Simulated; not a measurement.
# InS (Pnnm): the LDA gap against the k mesh of the density

How far can the k mesh of the density be lowered for the gap of InS (Pnnm)?

Program: an electronic-structure code. Level of theory: DFT, LDA, plane waves, PAW. Results are calculated unless marked as measured.

The database entry behind the starting cell differs from later determinations by our own check (old, unrefined inner coordinates), so it need not match the best structure at ambient conditions.

## (1) The starting structure

It takes space group Pnnm (No. 58, orthorhombic). Conventional cell: a = 4.443 Å, b = 10.642 Å, c = 3.940 Å, α = 90.00°, β = 90.00°, γ = 90.00°. Nearest to In lie 3 S at 2.56 to 2.58 Å and 1 In at 2.80 Å. S has 3 In at 2.56 to 2.58 Å nearest. Farther neighbours and most contacts between anions are not listed.

The cell and positions come from the Crystallography Open Database and are kept as given unless a step says otherwise. The default PAW set here is soft_2. Its files were made with PBE.

## (2) k mesh of the density: 2×1×2

File input.yaml:

```yaml
crystal:
  lattice:
    - [4.443, 0.0, 0.0]
    - [0.0, 10.642, 0.0]
    - [0.0, 0.0, 3.94]
  atoms:
    - { symbol: In, position: [0.125, 0.121, 0.0] }
    - { symbol: In, position: [0.875, 0.879, 0.0] }
    - { symbol: In, position: [0.625, 0.379, 0.5] }
    - { symbol: In, position: [0.375, 0.621, 0.5] }
    - { symbol: S, position: [0.995, 0.355, 0.0] }
    - { symbol: S, position: [0.005, 0.645, 0.0] }
    - { symbol: S, position: [0.495, 0.145, 0.5] }
    - { symbol: S, position: [0.505, 0.855, 0.5] }
kpoints:
  mp_grid: { grid: [2, 1, 2] }
  band_path:
    path:
      - [0.0, 0.0, 0.0]
      - [0.5, 0.0, 0.0]
      - [0.5, 0.5, 0.0]
      - [0.0, 0.5, 0.0]
      - [0.0, 0.0, 0.5]
      - [0.5, 0.0, 0.5]
      - [0.5, 0.5, 0.5]
      - [0.0, 0.5, 0.5]
      - [0.4, 0.0, 0.0]
      - [0.0, 0.3, 0.0]
    npoints: 1
hamiltonian:
  xc: lda
scf:
  occupations: { method: fixed }
  n_extra_bands: 6
output:
  eigenvalues: true
```

The run is started by

```
> dft run input.yaml --threads 3 --pin off --max-ram 92160MiB --backend cuda --events-out ev --progress --plain --runs-dir out --devices 1 --max-vram 13GiB
```

Numbers of over 12 decimals in the logs are rounded to 6 here.

The program printed:

```text
scf.n_extra_bands = 6 over 38 filled bands (N_el = 76.0): the run solves 44 bands
GPUs: using 1 of 1 available (devices: 1).
Engine: dft, x86_64-unknown-linux-gnu
Pseudopotentials: kind: paw
Pseudopotential: In, paw, valence charge 13, recommended cutoff 420 eV (normal), In.paw
Pseudopotential: S, paw, valence charge 6, recommended cutoff 420 eV (normal), S.paw
Functional definition: SPW92
  exchange = slater_x
  correlation = pw_c
concurrent solve slots: 2 of 3 are kept, ahead of what memory takes: no pass of the eigensolver takes more rounds on 2
device memory: the entry about to start is reckoned to put 2.2 GiB on a device that reports 46.9 GiB free (of which the cap on the GPU budget leaves the run 13.0 GiB)
GPU FFT provider: cuFFT
GPU libraries: cuBLAS 13.8.2, cuFFT 12.4.0, cuSOLVER 12.3.4
Crystal: 8 atoms, lattice volume = 186.293 Å³
Basis set: ecut = 420 eV, 3645 PW (Γ)
Bands: 44, of which v1, the nominal top of the filled ones, is band 38 counted from 1 (37 counted from 0)
Symmetry: 8 space group operations
Space group: Pnnm (ITA 58), of the structure as read, at distance tolerance 5.7e-5 Å
k-points: 4
Non-local potential: In, projectors of the file, l = 0: 2, l = 1: 2, l = 2: 2, l = 3: 2
Non-local potential: S, projectors of the file, l = 0: 2, l = 1: 2, l = 2: 2
PAW form: soft (Blöchl's): semilocal exchange-correlation on the pseudo side does not see the compensation charge
PAW frozen core: In, regenerated for the run's functional, and the local potential with it (the file was generated under x = pbe(κ = 0.804, μ = 0.219515), c = pbe(β = 0.066725))
PAW frozen core: S, regenerated for the run's functional, and the local potential with it (the file was generated under x = pbe(κ = 0.804, μ = 0.219515), c = pbe(β = 0.066725))
PAW one-centre angular grid: In, 590 points (default); XC on 64 Gauss nodes
PAW one-centre angular grid: S, 110 points (default); XC on 64 Gauss nodes
Initial density: superposition of atomic densities (neutral atoms: chi_scale 0, normalization atom), corrected by the library's trained network
Initial wavefunctions: pseudopotential atomic-orbital guess
GPU buffer pool allocated for 58320 grid points (all kernels)
GPU transforms: local potential and band sums: pruned to the plane-wave sphere, on 30×72×27
Functional: x = slater, c = lda
SCF iter   1: F=—  HF=-25310.687917 eV  |F-HF|=—  |Δ(HF+E_count)|=         —  Δρ=9.84e-3  dr2=1.65e-1  ethr=1.77e-3  ⟨swp⟩=5.0  Hψ=558  notcnv=0  defer=16
preconditioner: auto → Resta (q_TF=auto, 2.350 Å⁻¹)  ε∞=4.4  [insulator: Δε(μ)=1.439 eV  Ē_g=12.789 eV  n_scr=42 (ndim 8)  ℏωp=23.7 eV  f_vac=0.000  ε∞_Penn≈4.4]
SCF iter   2: F=—  HF=-25310.646134 eV  |F-HF|=—  |Δ(HF+E_count)|=   4.18e-2  Δρ=4.24e-3  dr2=2.55e-2  ethr=2.18e-4  ⟨swp⟩=2.8  Hψ=279  notcnv=0  defer=16
SCF iter   3: F=—  HF=-25310.638618 eV  |F-HF|=—  |Δ(HF+E_count)|=   7.52e-3  Δρ=7.47e-4  dr2=8.51e-4  ethr=3.36e-5  ⟨swp⟩=3.0  Hψ=327  notcnv=0  defer=16
SCF iter   4: F=—  HF=-25310.638547 eV  |F-HF|=—  |Δ(HF+E_count)|=   7.15e-5  Δρ=1.33e-4  dr2=3.05e-5  ethr=1.12e-6  ⟨swp⟩=2.0  Hψ=221  notcnv=0  defer=16
SCF iter   5: F=—  HF=-25310.638560 eV  |F-HF|=—  |Δ(HF+E_count)|=   1.30e-5  Δρ=4.13e-5  dr2=2.88e-6  ethr=4.01e-8  ⟨swp⟩=2.0  Hψ=320  notcnv=0  defer=12
SCF iter   6: F=—  HF=-25310.638560 eV  |F-HF|=—  |Δ(HF+E_count)|=   4.37e-7  Δρ=6.93e-6  dr2=1.05e-7  ethr=3.79e-9  ⟨swp⟩=2.5  Hψ=329  notcnv=0  defer=12
SCF iter   7: F=-25310.638560 eV  HF=-25310.638560 eV  |F-HF|=5.17e-10  |Δ(HF+E_count)|=   2.76e-8  Δρ=1.41e-6  dr2=4.84e-9  ethr=1.32e-10  ⟨swp⟩=8.8  Hψ=569  notcnv=0
SCF 1 converged in 7 iterations: F = -25310.638560 eV  dr2 = 4.84e-9
[...]
device memory: the entry about to start is reckoned to put 2.3 GiB on a device that reports 44.9 GiB free (of which the cap on the GPU budget leaves the run 13.0 GiB)
NSCF: frozen V_eff on 10 k-points
SCF converged after 7 iterations
Free energy (F): -25310.638560 eV
Harris-Foulkes:  -25310.638560 eV  (|F-HF|=5.17e-10)
Internal energy: -25310.638560 eV  (E = F + TS)
E sigma→0 (E₀):  -25310.638560 eV
Fermi energy:    7.195972 eV
--- Per-component energies (eV) ---
  E_band       = -176.989669
  E_kinetic    = 1400.661662
  E_local      = -5328.609602  (includes V_loc(G=0)·N_el)
  E_nonlocal   = 1600.549028
  E_hartree    = 2070.150368
  E_xc         = -1237.643215
  E_vxc        = -753.463072  (∫ρ·V_xc dr)
  E_paw        = -18337.760675  (= ΣΔE_a)
  E_vpaw       = -1236.428687  (= ΣTr[D̂ρ^β])
  E_aug_tail   = 0.000107  (compensation charges beyond the density's cutoff)
  E_ewald      = -5479.737168
  E_core_change = 1.750936  (= ΣΔE_core)
  E_smearing   = -0.000000  (= −TS)
  E_closure    = 0.000000  (closes the sum)
  Σ components = -25310.638560   (vs F -25310.638560, Δ=0.00e0)
--- Band table (eV) ---
  k-point 0: bands = [... 34 lower, 5.7274, 6.2017, 6.3573, 6.5007, 8.6406, 9.7834, 10.5325, 10.8181, ... 2 higher]
  k-point 1: bands = [... 34 lower, 6.3961, 6.3961, 6.5821, 6.5821, 9.3304, 9.3304, 10.2008, 10.2008, ... 2 higher]
  k-point 2: bands = [... 34 lower, 6.7202, 6.7202, 7.1960, 7.1960, 9.2279, 9.2279, 10.4702, 10.4702, ... 2 higher]
  k-point 3: bands = [... 34 lower, 4.8757, 4.8757, 5.4964, 5.4964, 9.4988, 9.4988, 11.2220, 11.2220, ... 2 higher]
```

It took 6.5 s on 1 × NVIDIA H100 80GB HBM3 (shared by 6 runs) with 3 threads of AMD EPYC 7R13 (Zen 3), shared host; peak memory 0.92 GiB; 3.5 s of CPU time.

Reading the cycles: dr2 is the Hartree energy of the density residual (eV), the measure of convergence; HF is the Harris–Foulkes estimate of the energy, which meets the free energy F at convergence.

Numbers from this step:

```
gap                  : 0.5089 eV
valence top at       : k = (0.400, 0.000, 0.000)
conduction bottom at : k = (0.000, 0.300, 0.000)
least direct gap     : 1.293 eV
```

The gap is indirect, with the least direct gap 0.78 eV higher.

## (3) k mesh of the density: 4×2×4

Changes to input.yaml since step 2:

```diff
@@ -15,3 +15,3 @@
 kpoints:
-  mp_grid: { grid: [2, 1, 2] }
+  mp_grid: { grid: [4, 2, 4] }
   band_path:
```

The program printed:

```text
[...]
GPUs: using 1 of 1 available (devices: 1).
[...]
GPU FFT provider: cuFFT
GPU libraries: cuBLAS 13.8.2, cuFFT 12.4.0, cuSOLVER 12.3.4
Crystal: 8 atoms, lattice volume = 186.293 Å³
Basis set: ecut = 420 eV, 3645 PW (Γ)
Bands: 44, of which v1, the nominal top of the filled ones, is band 38 counted from 1 (37 counted from 0)
Symmetry: 8 space group operations
[...]
k-points: 18 of 32
[...]
--- Band table (eV; the first three rows and the last of 18) ---
  k-point 0: bands = [... 34 lower, 5.6699, 6.1617, 6.2842, 6.5082, 8.6197, 9.7728, 10.5292, 10.8025, ... 2 higher]
  k-point 1: bands = [... 34 lower, 5.9933, 6.2324, 6.2937, 6.4848, 9.6354, 9.8627, 10.0691, 10.8244, ... 2 higher]
  k-point 2: bands = [... 34 lower, 6.3613, 6.3613, 6.5656, 6.5656, 9.3292, 9.3292, 10.1881, 10.1881, ... 2 higher]
  k-point 17: bands = [... 34 lower, 4.7072, 4.7072, 6.4602, 6.4602, 8.3556, 8.3556, 11.4081, 11.4081, ... 2 higher]
[key lines of the parts left out:]
SCF converged after 7 iterations
Free energy (F): -25310.959558 eV
Fermi energy:    7.329735 eV
```

Run time: 8.8 s. Hardware: 1 × NVIDIA H100 80GB HBM3 (shared by 6 runs) with 3 threads; peak memory 0.92 GiB.

This step gave:

```
gap                  : 0.5139 eV
valence top at       : k = (0.400, 0.000, 0.000)
conduction bottom at : k = (0.000, 0.300, 0.000)
least direct gap     : 1.280 eV
```

The gap is 0.514 eV, +0.005 eV from the run before at this level.

## (4) k mesh of the density: 6×2×6 (the default)

input.yaml, the sections that differ from step 3:

```yaml
kpoints:
  mp_grid: { grid: [6, 2, 6] }
  band_path:
    path:
      - [[0.0, 0.0, 0.0], [0.5, 0.0, 0.0], [0.5, 0.5, 0.0], [0.0, 0.5, 0.0], [0.0, 0.0, 0.0], [0.0, 0.0, 0.5], [0.5, 0.0, 0.5], [0.5, 0.5, 0.5], [0.0, 0.5, 0.5], [0.0, 0.0, 0.5]]
      - [[0.5, 0.0, 0.0], [0.5, 0.0, 0.5]]
      - [[0.0, 0.5, 0.0], [0.0, 0.5, 0.5]]
      - [[0.5, 0.5, 0.0], [0.5, 0.5, 0.5]]
    npoints: 10
scf:
  occupations: { method: fermi_dirac, width: 0.02 }
  n_extra_bands: 6
output:
  eigenvalues: true
  write_density: true
  write_potential: true
  elf: true
  volumetric_format: npy
# crystal, hamiltonian: as in step 3
```

The program printed:

```text
[...]
GPUs: using 1 of 1 available (devices: 1).
[...]
GPU FFT provider: cuFFT
GPU libraries: cuBLAS 13.8.2, cuFFT 12.4.0, cuSOLVER 12.3.4
Crystal: 8 atoms, lattice volume = 186.293 Å³
Basis set: ecut = 420 eV, 3645 PW (Γ)
Bands: 44, of which v1, the nominal top of the filled ones, is band 38 counted from 1 (37 counted from 0)
Symmetry: 8 space group operations
[...]
k-points: 32 of 72
[...]
--- Band table (eV; the first three rows and the last of 32) ---
  k-point 0: bands = [... 34 lower, 5.6676, 6.1623, 6.2814, 6.5090, 8.6200, 9.7731, 10.5295, 10.8022, ... 2 higher]
  k-point 1: bands = [... 34 lower, 5.9191, 6.2128, 6.2696, 6.4165, 9.1619, 9.8203, 10.6969, 10.9972, ... 2 higher]
  k-point 2: bands = [... 34 lower, 6.1263, 6.1964, 6.2851, 6.7375, 9.3516, 9.9335, 10.1076, 10.7083, ... 2 higher]
  k-point 31: bands = [... 34 lower, 4.7062, 4.7062, 6.4606, 6.4606, 8.3560, 8.3560, 11.4077, 11.4077, ... 2 higher]
[key lines of the parts left out:]
SCF converged after 6 iterations
Free energy (F): -25310.964452 eV
Fermi energy:    7.894236 eV
```

Run time: 8.7 s. Hardware: 1 × NVIDIA H100 80GB HBM3 (shared by 6 runs) with 3 threads; peak memory 1 GiB; 6.2 s of CPU time.

Numbers from this step:

- gap: 0.5130 eV
- valence top at: k = (0.400, 0.000, 0.000)
- conduction bottom at: k = (0.000, 0.300, 0.000)
- least direct gap: 1.280 eV

The gap is 0.513 eV, −0.001 eV from the run before at this level.

## (5) k mesh of the density: 8×4×8

input.yaml, the sections that differ from step 4:

```yaml
kpoints:
  mp_grid: { grid: [8, 4, 8] }
  band_path:
    path:
      - [0.0, 0.0, 0.0]
      - [0.5, 0.0, 0.0]
      - [0.5, 0.5, 0.0]
      - [0.0, 0.5, 0.0]
      - [0.0, 0.0, 0.5]
      - [0.5, 0.0, 0.5]
      - [0.5, 0.5, 0.5]
      - [0.0, 0.5, 0.5]
      - [0.4, 0.0, 0.0]
      - [0.0, 0.3, 0.0]
    npoints: 1
scf:
  occupations: { method: fixed }
  n_extra_bands: 6
output:
  eigenvalues: true
# crystal, hamiltonian: as in step 4
```

The program printed:

```text
[...]
GPUs: using 1 of 1 available (devices: 1).
[...]
GPU FFT provider: cuFFT
GPU libraries: cuBLAS 13.8.2, cuFFT 12.4.0, cuSOLVER 12.3.4
Crystal: 8 atoms, lattice volume = 186.293 Å³
Basis set: ecut = 420 eV, 3645 PW (Γ)
Bands: 44, of which v1, the nominal top of the filled ones, is band 38 counted from 1 (37 counted from 0)
Symmetry: 8 space group operations
[...]
k-points: 75 of 256
[...]
--- Band table (eV; the first three rows and the last of 75) ---
  k-point 0: bands = [... 34 lower, 5.6676, 6.1624, 6.2812, 6.5092, 8.6193, 9.7737, 10.5295, 10.8022, ... 2 higher]
  k-point 1: bands = [... 34 lower, 5.8386, 6.2136, 6.2237, 6.4600, 8.9523, 9.8035, 10.6474, 11.2497, ... 2 higher]
  k-point 2: bands = [... 34 lower, 5.9933, 6.2309, 6.2946, 6.4847, 9.6350, 9.8638, 10.0693, 10.8250, ... 2 higher]
  k-point 74: bands = [... 34 lower, 4.7063, 4.7063, 6.4601, 6.4601, 8.3562, 8.3562, 11.4073, 11.4073, ... 2 higher]
[key lines of the parts left out:]
SCF converged after 7 iterations
Free energy (F): -25310.975477 eV
Fermi energy:    7.542801 eV
```

It took 13 s on 1 × NVIDIA H100 80GB HBM3 (shared by 6 runs) with 3 threads; peak memory 0.94 GiB.

Numbers from this step:

- gap: 0.5136 eV
- valence top at: k = (0.400, 0.000, 0.000)
- conduction bottom at: k = (0.000, 0.300, 0.000)
- least direct gap: 1.281 eV

The gap is 0.514 eV, +0.001 eV from the run before at this level.

## (6) The series

Differences are against the last row; a negative gap means that bands overlap, and a run with a band path holds that path's time. Times are wall times on 1 × NVIDIA H100 80GB HBM3 (shared by 6 runs) with 3 threads of AMD EPYC 7R13 (Zen 3), shared host, good to a factor of about two.

| k mesh of the density | gap (eV) | direct gap (eV) | gap error (eV) | energy error (meV/atom) | irreducible k | time |
| --- | --- | --- | --- | --- | --- | --- |
| 2×1×2 | 0.509 | 1.293 | −0.005 | +42.1 | 4 | 6.5 s |
| 4×2×4 | 0.514 | 1.280 | +0.0003 | +2.0 | 18 | 8.8 s |
| 6×2×6 | 0.513 | 1.280 | −0.001 | +1.4 | 32 | 8.7 s |
| 8×4×8 | 0.514 | 1.281 | +0.000 | +0.0 | 75 | 13 s |

## (7) Outcome

* 2×1×2: 0.509 eV
* 4×2×4: 0.514 eV
* 6×2×6: 0.513 eV
* 8×4×8: 0.514 eV

In words: The gap holds to 0.02 eV from 2×1×2 on, the cheapest setting tried. At 2×1×2 the gap is off by −0.005 eV and the energy by +42 meV/atom. The gap is read over the mesh and added points near the edges, so meshes differ mainly through the density and, for a hybrid, the exchange operator.

[Paths, hosts, dates, memory and timing lines, banners, echoed tables and standing remarks are left out of the program output.]

[Logs are printed without paths, hosts, clocks, repeated set-up lines and the standing remarks that a program may print on its own settings, such as how far it seeks lower states.]

[Runs of the session that timed out or met a known fault of the program may be left out.]

[Cells called generated may have been cut or substituted from an entry of the Crystallography Open Database or the Materials Project.]

[Hosts, paths, dates, database ids (printed as entryN), source tags and the programs' standing remarks are cut or masked in the printed files.]
